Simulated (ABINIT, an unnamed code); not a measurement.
Two runs on MgH2O2 (C2).

It takes space group C2 (No. 5, monoclinic). Conventional cell: a = 5.515 Å, b = 3.170 Å, c = 4.890 Å, α = 90.00°, β = 94.95°, γ = 90.00°. Nearest to Mg lie 6 O at 2.10 to 2.13 Å. H has 1 O at 0.97 Å nearest. Nearest to O lie 1 H at 0.97 Å and 3 Mg at 2.10 to 2.13 Å. Farther neighbours and most contacts between anions are not listed.

```cif
data_structure
_symmetry_space_group_name_H-M 'P 1'
_symmetry_Int_Tables_number 1
_cell_length_a 3.1808
_cell_length_b 3.1808
_cell_length_c 4.8903
_cell_angle_alpha 94.290
_cell_angle_beta 94.290
_cell_angle_gamma 59.781
_cell_volume 42.59
loop_
_atom_site_label
_atom_site_type_symbol
_atom_site_fract_x
_atom_site_fract_y
_atom_site_fract_z
_atom_site_occupancy
Mg1 Mg 0.96952 0.03047 0.00000 1
H2 H 0.19299 0.41242 0.59247 1
H3 H 0.58758 0.80701 0.40753 1
O4 O 0.28386 0.34134 0.78464 1
O5 O 0.65866 0.71614 0.21536 1
```

The cell and positions are those that the Materials Project relaxed with its own functionals (PBE, PBE+U or r2SCAN), kept fixed.

The first (ABINIT, G0W0 on LDA, norm-conserving files, 4×4×2 mesh, 63 bands, screening to 141.5 eV, Godby-Needs plasmon pole) moved the gap on the mesh from 3.97 eV to 6.88 eV.

Q: What gap does the second give (unnamed code, G0W0 on LDA, norm-conserving files, 4×4×2 mesh, 63 bands, screening to 141.5 eV, Godby-Needs plasmon pole)?

6.91 eV, that is +0.03 eV from the first. The unnamed code solves the quasiparticle equation, where the first program linearises it; linearised, the unnamed code gives 6.935 eV. The starting gaps are 3.968 eV and 3.965 eV, so the corrections differ by +0.035 eV. No run here separates the causes.

In the G0W0 run levels were corrected at 1 k point alone, so a gap called «on the mesh» is the least over those, and an edge elsewhere would be missed.

The 4×4×2 mesh is coarse for this cell (its supercell is 10 Å along the shortest edge). The RPA ε∞ on it, from the LDA start, is 2.54, 2.62 and 2.71; such meshes misread the long-range screening, most where the gap is narrow.

Wall times in the study that this comes from, which may hold more runs than are used here (LDA, MgH2O2, 5 atoms), on shared hosts:

| program | run | k-mesh | cutoff | bands | empty bands | screening cutoff | frequencies | hardware | wall time |
| --- | --- | --- | --- | --- | --- | --- | --- | --- | --- |
| unnamed code | G0W0 | 4×4×2 | 1034 eV | – | 51 | 141.5 eV | plasmon pole | 4 threads of Arm Neoverse V2 | 4.8 s |

Each time is that of one step. Some steps read the files of earlier runs, which need not all be listed here.

[Paths, hosts, dates, memory and timing lines, banners, echoed tables and standing remarks are left out of the program output.]

[Logs are printed without paths, hosts, clocks, repeated set-up lines and the standing remarks that a program may print on its own settings, such as how far it seeks lower states.]

[Runs of the session that timed out or met a known fault of the program may be left out.]

[Hosts, paths, dates, database ids (printed as entryN), source tags and the programs' standing remarks are cut or masked in the printed files.]

[G0W0 gaps are taken among the corrected bands and points alone; a level outside them can change the order at an edge.]

[Where the unnamed code stands beside ABINIT at settings called matched, ABINIT's density can come from a denser mesh and the files from another edition; pairs whose starting gaps differed by over 0.03 eV were left out, so agreement reads better than it is.]
